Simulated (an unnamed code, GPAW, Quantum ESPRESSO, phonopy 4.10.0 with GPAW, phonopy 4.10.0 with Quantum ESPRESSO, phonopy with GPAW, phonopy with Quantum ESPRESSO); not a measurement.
# CaO (Lime): zone-centre modes from displaced atoms

Aim: the zone-centre modes of CaO (Lime) from the forces on displaced atoms, in more than one program.

Program: Quantum ESPRESSO 7.5. Level of theory: DFT PBE, scalar-relativistic, plane waves, PseudoDojo norm-conserving pseudopotentials (first level). Results are calculated unless marked as measured.

Most raw output is cut from this account.

## 1. Starting point

Symmetry: Fm-3m, No. 225, cubic system. The conventional cell has a = 4.813 Å, b = 4.813 Å, c = 4.813 Å, α = 90.00°, β = 90.00°, γ = 90.00°. Nearest to Ca lie 6 O at 2.41 Å. Nearest to O lie 6 Ca at 2.41 Å. Farther neighbours and most contacts between anions are not listed.

## 2. A probe with smearing

A cheap run with smearing and empty bands tells whether the crystal has a gap, which sets the smearing width and the k meshes later on.

This step: DFT PBE, scalar-relativistic, plane waves, PAW (unnamed code).

The input, input.yaml:

```yaml
crystal:
  lattice:
    - [-2.4065, 0.0, 2.4065]
    - [0.0, 2.4065, 2.4065]
    - [-2.4065, 2.4065, 0.0]
  atoms:
    - { symbol: Ca, position: [0.0, 0.0, 0.0] }
    - { symbol: O, position: [0.5, 0.5, 0.5] }
kpoints:
  mp_grid: { grid: [6, 6, 6] }
hamiltonian:
  xc: pbe
scf:
  occupations: { method: gaussian, width: 0.1 }
output:
  forces: true
  stress: true
  eigenvalues: true
```

The run is started by

```bash
dft run input.yaml --threads 2 --pin off --max-ram 5120MiB --backend cpu --events-out ev --progress --plain --runs-dir out
```

Elapsed: 4.7 s, on 2 threads of Intel Xeon Platinum 8259CL at 2.50GHz (Skylake/Cascade Lake), shared host; peak memory 0.3 GiB; 4.9 s of CPU time.

Worked out from the results:

```
pressure          : 1.197 GPa
gap on the k-mesh : 3.656 eV
volume per atom   : 13.94 Å³
```

A gap of 3.7 eV opens on this mesh, so the crystal is taken as an insulator; the start stands at 1.2 GPa.

## 3. The level's own cell, Quantum ESPRESSO PBE

A level has its own equilibrium cell, which is sought here; levels that aren't relaxed below take the first one's cell. Plane waves with PseudoDojo NC potentials: the basis doesn't move with the atoms and converges with the cutoff.

This step: DFT PBE, scalar-relativistic, plane waves, PseudoDojo norm-conserving pseudopotentials (Quantum ESPRESSO 7.5).

The input, relax.py:

```python
import os
import numpy as np
from ase.io import read, write
from ase.calculators.espresso import Espresso, EspressoProfile
from ase.constraints import FixSymmetry
from ase.optimize import BFGS
from ase.filters import FrechetCellFilter

def calculator(label):
    return Espresso(profile=EspressoProfile(command='mpirun -n 2 pw.x -nk 2', pseudo_dir=os.path.abspath('pseudo')), directory=label,
                    pseudopotentials={'Ca': 'Ca.upf', 'O': 'O.upf'}, kpts=(8, 8, 8),
                    input_data=dict(ecutwfc=88.0, ecutrho=352.0, occupations='smearing', smearing='gaussian', degauss=0.002, conv_thr=1e-10,
                                    mixing_beta=0.7, electron_maxstep=200, tprnfor=True, tstress=True))

atoms = read('POSCAR')
atoms.set_constraint(FixSymmetry(atoms, symprec=1e-3))
atoms.calc = calculator('relax')
opt = BFGS(FrechetCellFilter(atoms), trajectory='relax.traj')
if not opt.run(fmax=0.002, steps=80):
    raise RuntimeError('relaxation not converged')
print('cell', atoms.cell.cellpar().round(4), 'volume per atom', round(atoms.get_volume() / len(atoms), 4))
```

The input, POSCAR:

```
Ca O 
 1.0000000000000000
    -2.4064999999999999    0.0000000000000000    2.4064999999999999
     0.0000000000000000    2.4064999999999999    2.4064999999999999
    -2.4064999999999999    2.4064999999999999    0.0000000000000000
 Ca  O  
   1   1
Direct
 -0.0000000000000000  0.0000000000000000 -0.0000000000000000
  0.5000000000000000  0.5000000000000000  0.5000000000000000
```

The run is started by

```bash
python relax.py
```

The steps of the relaxation:

```
step  energy less that of the first step (eV)  volume (Å³)
   1                                   0.0000        27.87
   2                                  -0.0002        27.92
   3                                  -0.0007        28.11
```

```
conventional cell, symmetrised  before  after  change
                         a (Å)   4.813  4.826  +0.3 %
                         b (Å)   4.813  4.826  +0.3 %
                         c (Å)   4.813  4.826  +0.3 %
              volume (Å³/atom)   13.94  14.05  +0.8 %
```

Final coordinates:

```cif
data_structure
_symmetry_space_group_name_H-M 'P 1'
_symmetry_Int_Tables_number 1
_cell_length_a 3.4128
_cell_length_b 3.4128
_cell_length_c 3.4128
_cell_angle_alpha 60.000
_cell_angle_beta 60.000
_cell_angle_gamma 60.000
_cell_volume 28.11
loop_
_atom_site_label
_atom_site_type_symbol
_atom_site_fract_x
_atom_site_fract_y
_atom_site_fract_z
_atom_site_occupancy
Ca1 Ca 0.00000 0.00000 0.00000 1
O2 O 0.50000 0.50000 0.50000 1
```

Numbers from this step:

```
volume per atom : 14.05 Å³
```

The cutoff is raised for this step, since the stress converges more slowly than the forces and a low one would shrink the cell.

## 4. Forces on displaced atoms, Quantum ESPRESSO PBE (own cell)

At the zone centre all cells move alike, so single atoms of the unit cell are moved, by 0.02 Å along the few directions that symmetry leaves unlike.

The input, forces.py:

```python
import os
import numpy as np
from ase.io import read, write
from ase.calculators.espresso import Espresso, EspressoProfile
from glob import glob

def calculator(label):
    return Espresso(profile=EspressoProfile(command='mpirun -n 2 pw.x -nk 2', pseudo_dir=os.path.abspath('pseudo')), directory=label,
                    pseudopotentials={'Ca': 'Ca.upf', 'O': 'O.upf'}, kpts=(8, 8, 8),
                    input_data=dict(ecutwfc=72.0, ecutrho=288.0, occupations='smearing', smearing='gaussian', degauss=0.002, conv_thr=1e-10,
                                    mixing_beta=0.7, electron_maxstep=200, tprnfor=True, tstress=False))

forces = []
for name in sorted(glob('POSCAR-*')):
    atoms = read(name, format='vasp')
    atoms.calc = calculator(name.replace('POSCAR', 'disp'))
    forces.append(atoms.get_forces())
    print(name, 'energy', round(atoms.get_potential_energy(), 6), 'eV  largest force', round(float(abs(forces[-1]).max()), 5), 'eV/A', flush=True)
np.save('forces.npy', np.array(forces))
```

The input, POSCAR:

```
Ca O 
 1.0000000000000000
    -2.4132327000000005    0.0000000000000000    2.4132327000000005
     0.0000000000000000    2.4132327000000027    2.4132327000000009
    -2.4132327000000009    2.4132327000000027    0.0000000000000000
 Ca  O  
   1   1
Direct
 -0.0000000000000000  0.0000000000000000 -0.0000000000000000
  0.5000000000000001  0.5000000000000000  0.5000000000000000
```

The input, displace.py:

```python
import phonopy
from phonopy.interface.calculator import read_crystal_structure, write_supercells_with_displacements

cell, info = read_crystal_structure('POSCAR', interface_mode='vasp')
ph = phonopy.Phonopy(cell, supercell_matrix=[1, 1, 1], primitive_matrix='P')
ph.generate_displacements(distance=0.02)
write_supercells_with_displacements('vasp', ph.supercell, ph.supercells_with_displacements)
ph.save('phonopy_disp.yaml')
print(len(ph.supercells_with_displacements), 'displaced supercells of', len(ph.supercell), 'atoms')
```

The run is started by

```bash
python displace.py
python forces.py
```

The largest force component is 0.039 eV/Å.

## 5. Force constants by phonopy, Quantum ESPRESSO PBE (own cell)

Forces over shifts give the constants, symmetry fills in the rest, and the drift of the forces is removed so that the acoustic modes vanish at Γ.

The input, phonons.py:

```python
import numpy as np
import phonopy

ph = phonopy.load('phonopy_disp.yaml', produce_fc=False, is_nac=False)
f = np.load('forces.npy')
ph.forces = f - f.mean(axis=1, keepdims=True)
ph.produce_force_constants()
ph.symmetrize_force_constants()
ph.run_qpoints([[0, 0, 0]])
print('THz', np.round(ph.qpoints.frequencies[0], 3))
ph.set_irreps([0, 0, 0], degeneracy_tolerance=0.05)
ph.show_irreps()
```

The run is started by

```bash
python phonons.py
```

Worked out from the results:

| Property | Result |
| --- | --- |
| highest optical zone-centre mode (no LO-TO term) | 255.6 cm⁻¹ |
| lowest optical zone-centre mode | 255.6 cm⁻¹ |

No LO-TO term; unit eigenvectors of the mass-weighted matrix. The modes at Γ (shares of kinetic energy by element, %):

| mode | frequency (cm⁻¹) | symmetry | Ca % | O % |
| --- | --- | --- | --- | --- |
| 1 | 0.0 | T1u | 71 | 29 |
| 2 | 0.0 | T1u | 71 | 29 |
| 3 | 0.0 | T1u | 71 | 29 |
| 4 | 255.6 | T1u | 29 | 71 |
| 5 | 255.6 | T1u | 29 | 71 |
| 6 | 255.6 | T1u | 29 | 71 |

Displacements in mode 5 (255.6 cm⁻¹), the largest set to 1:
```
Ca1  0.00 -0.40 -0.03
O2   0.00  1.00  0.07
```

The lowest optical mode at Γ lies at 256 cm⁻¹.

## 6. Relaxing the cell, GPAW PBE

A level has its own equilibrium cell, which is sought here; levels that aren't relaxed below take the first one's cell. Plane waves don't move with the atoms and converge with the cutoff; the PAW setups add fixed atomic parts.

This step: DFT PBE, scalar-relativistic, plane waves, GPAW PAW setups (GPAW 26.7.0).

The input, relax.py:

```python
import os
import numpy as np
from ase.io import read, write
from gpaw import GPAW, PW, FermiDirac
from ase.constraints import FixSymmetry
from ase.optimize import BFGS
from ase.filters import FrechetCellFilter

def calculator(label):
    return GPAW(mode=PW(850), xc='PBE', kpts={'size': (8, 8, 8), 'gamma': True}, occupations=FermiDirac(0.01),
                convergence={'forces': 1e-4, 'density': 1e-7}, maxiter=200, txt=label + '.txt')

atoms = read('POSCAR')
atoms.set_constraint(FixSymmetry(atoms, symprec=1e-3))
atoms.calc = calculator('relax')
opt = BFGS(FrechetCellFilter(atoms), trajectory='relax.traj')
if not opt.run(fmax=0.002, steps=80):
    raise RuntimeError('relaxation not converged')
print('cell', atoms.cell.cellpar().round(4), 'volume per atom', round(atoms.get_volume() / len(atoms), 4))
```

POSCAR is that of step 4.

The run is started by

```bash
mpirun -n 2 gpaw python relax.py
```

Relaxation path:

```csv
step,energy less that of the first step (eV),volume (Å³)
1,0.0000,28.11
2,-0.0002,28.15
3,-0.0007,28.34
```

```
conventional cell, symmetrised  before  after  change
                         a (Å)   4.826  4.840  +0.3 %
                         b (Å)   4.826  4.840  +0.3 %
                         c (Å)   4.826  4.840  +0.3 %
              volume (Å³/atom)   14.05  14.17  +0.8 %
```

Final coordinates:

```
Ca O
1.0
    -2.41988    0.00000    2.41988
     0.00000    2.41988    2.41988
    -2.41988    2.41988    0.00000
Ca O
1 1
Direct
  0.00000 0.00000 0.00000
  0.50000 0.50000 0.50000
```

Worked out from the results:

| Property | Result |
| --- | --- |
| volume per atom | 14.17 Å³ |

Its volume is 0.8 % above that of the first level. The cutoff is raised for this step, since the stress converges more slowly than the forces and a low one would shrink the cell.

## 7. Displaced cells, GPAW PBE (own cell)

The input, forces.py:

```python
import os
import numpy as np
from ase.io import read, write
from gpaw import GPAW, PW, FermiDirac
from glob import glob
from ase.parallel import parprint, world

def calculator(label):
    return GPAW(mode=PW(500), xc='PBE', kpts={'size': (8, 8, 8), 'gamma': True}, occupations=FermiDirac(0.01),
                convergence={'forces': 1e-4, 'density': 1e-7}, maxiter=200, txt=label + '.txt')

forces = []
for name in sorted(glob('POSCAR-*')):
    atoms = read(name, format='vasp')
    atoms.calc = calculator(name.replace('POSCAR', 'disp'))
    forces.append(atoms.get_forces())
    parprint(name, 'energy', round(atoms.get_potential_energy(), 6), 'eV  largest force', round(float(abs(forces[-1]).max()), 5), 'eV/A', flush=True)
if world.rank == 0:
    np.save('forces.npy', np.array(forces))
```

The input, POSCAR:

```
Ca O 
 1.0000000000000000
    -2.4198775999999991    0.0000000000000000    2.4198775999999995
     0.0000000000000000    2.4198776000000000    2.4198775999999995
    -2.4198775999999991    2.4198775999999995    0.0000000000000000
 Ca  O  
   1   1
Direct
  0.0000000000000000  0.0000000000000000 -0.0000000000000000
  0.5000000000000001  0.4999999999999999  0.5000000000000000
```

displace.py is that of step 4.

The run is started by

```bash
python displace.py
mpirun -n 2 gpaw python forces.py
```

Numbers from this step:

- net force left over, by displaced cell: 1.00e-5, 3.30e-4 eV/Å

The largest force component is 0.041 eV/Å. The forces are taken at 500 eV, well under the cutoff of the relaxation, so they carry a larger basis error.

## 8. Force constants by phonopy, GPAW PBE (own cell)

phonons.py is that of step 5.

The run is started by

```bash
python phonons.py
```

Worked out from the results:

```
highest optical zone-centre mode (no LO-TO term) : 260.4 cm⁻¹
lowest optical zone-centre mode                  : 260.4 cm⁻¹
```

No LO-TO term; unit eigenvectors of the mass-weighted matrix. Modes at Γ, with each element's share of the kinetic energy:

| mode | frequency (cm⁻¹) | symmetry | Ca % | O % |
| --- | --- | --- | --- | --- |
| 1 | 0.0 | T1u | 71 | 29 |
| 2 | 0.0 | T1u | 71 | 29 |
| 3 | 0.0 | T1u | 71 | 29 |
| 4 | 260.4 | T1u | 29 | 71 |
| 5 | 260.4 | T1u | 29 | 71 |
| 6 | 260.4 | T1u | 29 | 71 |

The highest optical mode goes from 256 cm⁻¹ in the first level to 260 cm⁻¹, in a cell 0.8 % larger.

## 9. The two compared: Quantum ESPRESSO PBE PseudoDojo 72 (own cell) and GPAW PBE 500 (own cell)

Both runs label their modes, so like is set beside like.

Numbers from this step:

| Property | Result |
| --- | --- |
| root-mean-square difference | 4.8 cm⁻¹ |
| largest difference | 4.8 cm⁻¹ |

Optical modes, paired by symmetry label. Frequencies side by side, by row:

| q (reciprocal lattice) | mode | Quantum ESPRESSO PBE PseudoDojo 72 (own cell) (cm⁻¹) | GPAW PBE 500 (own cell) (cm⁻¹) |
| --- | --- | --- | --- |
| 0 0 0 | 4 | 255.6 | 260.4 |
| 0 0 0 | 5 | 255.6 | 260.4 |
| 0 0 0 | 6 | 255.6 | 260.4 |

The largest difference on the solved modes is 4.8 cm⁻¹, 1.9 % of the first level's highest frequency, on a mode that goes from 256 to 260 cm⁻¹.

## 10. Forces on displaced atoms, GPAW PBE dzp

Atomic orbitals (dzp) on a grid make a smaller and less complete basis than plane waves.

This step: DFT PBE, scalar-relativistic, numerical atomic orbitals (dzp), GPAW PAW setups (GPAW 26.7.0).

forces.py: that of step 7 with these lines changed.

```diff
@@ -3,3 +3,3 @@
 from ase.io import read, write
-from gpaw import GPAW, PW, FermiDirac
+from gpaw import GPAW, FermiDirac
 from glob import glob
@@ -8,4 +8,4 @@
 def calculator(label):
-    return GPAW(mode=PW(500), xc='PBE', kpts={'size': (8, 8, 8), 'gamma': True}, occupations=FermiDirac(0.01),
-                convergence={'forces': 1e-4, 'density': 1e-7}, maxiter=200, txt=label + '.txt')
+    return GPAW(mode='lcao', basis='dzp', h=0.14, xc='PBE', kpts={'size': (8, 8, 8), 'gamma': True},
+                occupations=FermiDirac(0.01), convergence={'density': 1e-7}, maxiter=200, txt=label + '.txt')
```

The input, POSCAR:

```
Ca O 
 1.0000000000000000
    -2.4132327000000005    0.0000000000000000    2.4132327000000005
     0.0000000000000000    2.4132327000000027    2.4132327000000009
    -2.4132327000000009    2.4132327000000027    0.0000000000000000
 Ca  O  
   1   1
Direct
 -0.0000000000000000  0.0000000000000000 -0.0000000000000000
  0.5000000000000001  0.5000000000000000  0.5000000000000000
```

displace.py is that of step 7.

The run is started by

```bash
python displace.py
mpirun -n 2 gpaw python forces.py
```

The run was cut off at its time limit.

The time allotted to this level ran out, so this level gives no phonons.

## 11. All levels side by side

Results are set side by side.

Optical modes at the zone centre, no LO-TO term. Levels:

```csv
level,volume (Å³/atom),highest (cm⁻¹),median (cm⁻¹),lowest optical (cm⁻¹),imaginary modes
Quantum ESPRESSO PBE PseudoDojo 72 (own cell),14.05,255.6,255.6,255.6,0
GPAW PBE 500 (own cell),14.17,260.4,260.4,260.4,0
```

The highest mode spans 255.6 to 260.4 cm⁻¹ over the rows.

## 12. What came out

* space group after relaxation: Fm-3m
* highest and lowest optical mode, Quantum ESPRESSO PBE PseudoDojo 72 (own cell): 256 and 256 cm⁻¹
* highest and lowest optical mode, GPAW PBE 500 (own cell): 260 and 260 cm⁻¹
* highest optical zone-centre mode (no LO-TO term) (first level): 255.6 cm⁻¹

In words: With Quantum ESPRESSO PBE the optical modes of CaO (Lime) at the zone centre lie at 256 cm⁻¹, so it is stable at Γ. Without the LO-TO term the highest polar mode is the transverse one. Each in its own relaxed cell, GPAW PBE 500 misses Quantum ESPRESSO PBE PseudoDojo 72 by 1.9 % of its highest frequency (root mean square). No phonons were obtained from GPAW PBE dzp. No row of the table has an imaginary mode at the zone centre; other wavevectors were not solved. No LO-TO term was added to the displaced-cell results, so polar modes near Γ lack their splitting. These are harmonic frequencies at zero temperature: anharmonic shifts and linewidths and thermal expansion are left out.

[Host names and launcher messages were left out of these logs when they were recorded.]

[Logs are printed without paths, hosts, clocks, repeated set-up lines and the standing remarks that a program may print on its own settings, such as how far it seeks lower states.]

[Hosts, paths, dates, database ids (printed as entryN), source tags and the programs' standing remarks are cut or masked in the printed files.]
